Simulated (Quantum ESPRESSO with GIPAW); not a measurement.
## 19F and 43Ca NMR of CaF2, calculated

Wanted: NMR shieldings for each site of CaF2.

Main program and level: Quantum ESPRESSO with GIPAW 8.0dev (patched build); DFT, PBEsol, plane-wave PAW (pslibrary 1.0.0 recipes), scalar-relativistic, GIPAW; a patched development version of the program.

## 1. The structure

The structure is orthorhombic, space group Pnma (No. 62). The conventional cell has a = 5.929 Å, b = 3.564 Å, c = 6.992 Å, α = 90.00°, β = 90.00°, γ = 90.00°. Nearest to Ca lie 9 F at 2.29 to 2.77 Å. Nearest to F lie 4 Ca at 2.29 to 2.34 Å. Nearest to F lie 5 Ca at 2.33 to 2.77 Å. Farther neighbours and most contacts between anions are not listed.

The cell is a computed entry of the Materials Project; it need not be the form that is stable at ambient conditions.

This structure had its atoms relaxed beforehand (DFT, PBEsol, plane-wave PAW (pslibrary 1.0.0 recipes), Quantum ESPRESSO with GIPAW), starting from the database entry, since shieldings follow bond lengths closely.

## 2. Self-consistent run

GIPAW is a response on top of the ground state, so the wavefunctions come first. Their errors pass straight into the induced current, hence the tight threshold. No empty states are asked for: the response is solved without them. The mesh has a spacing of 0.45 Å⁻¹ at most. The PAW files were made with ld1.x from the pslibrary 1.0.0 recipes, with GIPAW reconstruction switched on (the recipe of F slightly mended, as the packaged one fails to give a sound file).

Input file run_scf.py:

```python
from ase import Atoms
from ase.calculators.espresso import Espresso, EspressoProfile

atoms = Atoms(
    ['Ca', 'Ca', 'Ca', 'Ca', 'F', 'F', 'F', 'F', 'F', 'F', 'F', 'F'],
    cell=[
        [5.92909833, 0.00000000, 0.00000000],
        [0.00000000, 3.56361707, 0.00000000],
        [0.00000000, 0.00000000, 6.99178186],
    ],
    scaled_positions=[
        [0.24909234, 0.75000000, 0.39156403],
        [0.75090766, 0.25000000, 0.60843597],
        [0.74909234, 0.75000000, 0.10843597],
        [0.25090766, 0.25000000, 0.89156403],
        [0.85853210, 0.25000000, 0.92386357],
        [0.14146790, 0.75000000, 0.07613643],
        [0.35853210, 0.25000000, 0.57613643],
        [0.64146790, 0.75000000, 0.42386357],
        [0.01796705, 0.75000000, 0.66160187],
        [0.98203295, 0.25000000, 0.33839813],
        [0.51796705, 0.75000000, 0.83839813],
        [0.48203295, 0.25000000, 0.16160187],
    ],
    pbc=True,
)
atoms.calc = Espresso(
    profile=EspressoProfile(command='mpirun -np 4 pw.x -nk 4', pseudo_dir='./'),
    pseudopotentials={
        'Ca': 'Ca.pbesol-spn-kjpaw_psl.1.0.0-gipaw.UPF',
        'F': 'F.pbesol-n-kjpaw_psl.1.0.0-gipaw.UPF',
    },
    input_data={
        'control': {'calculation': 'scf', 'prefix': 'x', 'outdir': './tmp/'},
        'system': {'ecutwfc': 55, 'ecutrho': 330, 'nbnd': 48},
        'electrons': {'conv_thr': 1.0e-10, 'mixing_beta': 0.7, 'electron_maxstep': 100},
    },
    kpts=(3, 4, 2),
    koffset=(1, 1, 1),
)
print('energy', atoms.get_potential_energy(), 'eV')
```

ASE writes espresso.pwi from it and starts pw.x, whose log goes to espresso.pwo.

Input file espresso.pwi:

```
&CONTROL
   calculation      = 'scf'
   outdir           = './tmp/'
   prefix           = 'x'
   pseudo_dir       = './'
/
&SYSTEM
   nbnd             = 48
   ecutwfc          = 55
   ecutrho          = 330
   ntyp             = 2
   nat              = 12
   ibrav            = 0
/
&ELECTRONS
   electron_maxstep = 100
   conv_thr         = 1e-10
   mixing_beta      = 0.7
/
&IONS
/
&CELL
/
&FCP
/
&RISM
/
ATOMIC_SPECIES
Ca 40.078 Ca.pbesol-spn-kjpaw_psl.1.0.0-gipaw.UPF
F 18.998403163 F.pbesol-n-kjpaw_psl.1.0.0-gipaw.UPF

K_POINTS automatic
3 4 2  1 1 1

CELL_PARAMETERS angstrom
5.92909833000000 0.00000000000000 0.00000000000000
0.00000000000000 3.56361707000000 0.00000000000000
0.00000000000000 0.00000000000000 6.99178186000000

ATOMIC_POSITIONS angstrom
Ca 1.4768929771 2.6727128025 2.7377302820  
Ca 4.4522053529 0.8909042675 4.2540515780  
Ca 4.4414421421 2.6727128025 0.7581606480  
Ca 1.4876561879 0.8909042675 6.2336212120  
F 5.0903212404 0.8909042675 6.4594525498  
F 0.8387770896 2.6727128025 0.5323293102  
F 2.1257720754 0.8909042675 4.0282202402  
F 3.8033262546 2.6727128025 2.9635616198  
F 0.1065284062 2.6727128025 4.6257759532  
F 5.8225699238 0.8909042675 2.3660059068  
F 3.0710775712 2.6727128025 5.8618968368  
F 2.8580207588 0.8909042675 1.1298850232
```

Launch:

```sh
$ python run_scf.py
```

The program printed:

```text
Warning: card &CELL ignored
Warning: card &FCP ignored
Warning: card &RISM ignored

     using ibrav=0 with symmetry is DISCOURAGED, use correct ibrav instead

     bravais-lattice index     =            0
     lattice parameter (alat)  =      11.2044  a.u.
     unit-cell volume          =     996.9288 (a.u.)^3
     number of atoms/cell      =           12
     number of atomic types    =            2
     number of electrons       =        96.00
     number of Kohn-Sham states=           48
     kinetic-energy cutoff     =      55.0000  Ry
     charge density cutoff     =     330.0000  Ry
     scf convergence threshold =      1.0E-10
     mixing beta               =       0.7000
     number of iterations used =            8  plain     mixing
     Exchange-correlation= SLA-PW-PSX-PSC
                           (   1   4  10   8   0   0   0)
[...]
Ca               10.00    40.07800     Ca( 1.00)
     F                 7.00    18.99840     F ( 1.00)

      8 Sym. Ops., with inversion, found ( 6 have fractional translation)
[...]
number of k points=     4
[...]
Dense  grid:   100951 G-vectors     FFT dimensions: (  72,  40,  80)

     Smooth grid:    54933 G-vectors     FFT dimensions: (  54,  32,  64)

     Check: negative core charge=   -0.000003

     Initial potential from superposition of free atoms

     starting charge      95.9816, renormalised to      96.0000
     Starting wfcs are   64 randomized atomic wfcs

     Self-consistent Calculation

     iteration #  1     ecut=    55.00 Ry     beta= 0.70
     Davidson diagonalization with overlap
     ethr =  1.00E-02,  avg # of iterations =  1.0

     total energy              =    -998.40079568 Ry
     estimated scf accuracy    <       1.48987773 Ry

     iteration #  2     ecut=    55.00 Ry     beta= 0.70
     Davidson diagonalization with overlap
     ethr =  1.55E-03,  avg # of iterations =  6.8

     total energy              =    -999.10346456 Ry
     estimated scf accuracy    <       1.93819013 Ry

     iteration #  3     ecut=    55.00 Ry     beta= 0.70
     Davidson diagonalization with overlap
     ethr =  1.55E-03,  avg # of iterations =  2.0

     total energy              =    -999.28979762 Ry
     estimated scf accuracy    <       0.14932340 Ry

[...]
total energy              =    -999.46221831 Ry
[...]
iteration # 17     ecut=    55.00 Ry     beta= 0.70
     Davidson diagonalization with overlap
     ethr =  3.29E-13,  avg # of iterations =  5.5

     total energy              =    -999.46221831 Ry
     estimated scf accuracy    <          1.8E-10 Ry

     iteration # 18     ecut=    55.00 Ry     beta= 0.70
     Davidson diagonalization with overlap
     ethr =  1.88E-13,  avg # of iterations =  2.5

     End of self-consistent calculation
     [one-electron energies left out]

!    total energy              =    -999.46221831 Ry
     total all-electron energy =     -7032.112933 Ry
     estimated scf accuracy    <          9.0E-12 Ry

     The total energy is the sum of the following terms:
     one-electron contribution =    -210.36404201 Ry
     hartree contribution      =     163.12491886 Ry
     xc contribution           =    -124.41570080 Ry
     ewald contribution        =    -508.51488329 Ry
     one-center paw contrib.   =    -319.29251107 Ry

     convergence has been achieved in  18 iterations
[...]
JOB DONE.
```

Elapsed: 36 s, on 4 MPI ranks of Arm Neoverse V1, shared host; peak memory 0.82 GiB.

It converged in 18 cycles to an estimated accuracy of 9e-12 Ry, on 4 irreducible k-points.

(Continued in part 2 of 2.)

[Banner, clock, file and message-heading lines were taken out of the pw.x and gipaw.x logs.]

[Logs are printed without paths, hosts, clocks, repeated set-up lines and the standing remarks that a program may print on its own settings, such as how far it seeks lower states.]

[Hosts, paths, dates, database ids (printed as entryN), source tags and the programs' standing remarks are cut or masked in the printed files.]

[Where no reference line passes its bar on scatter, no shift is given, so a measured shift of this compound may stand uncompared.]
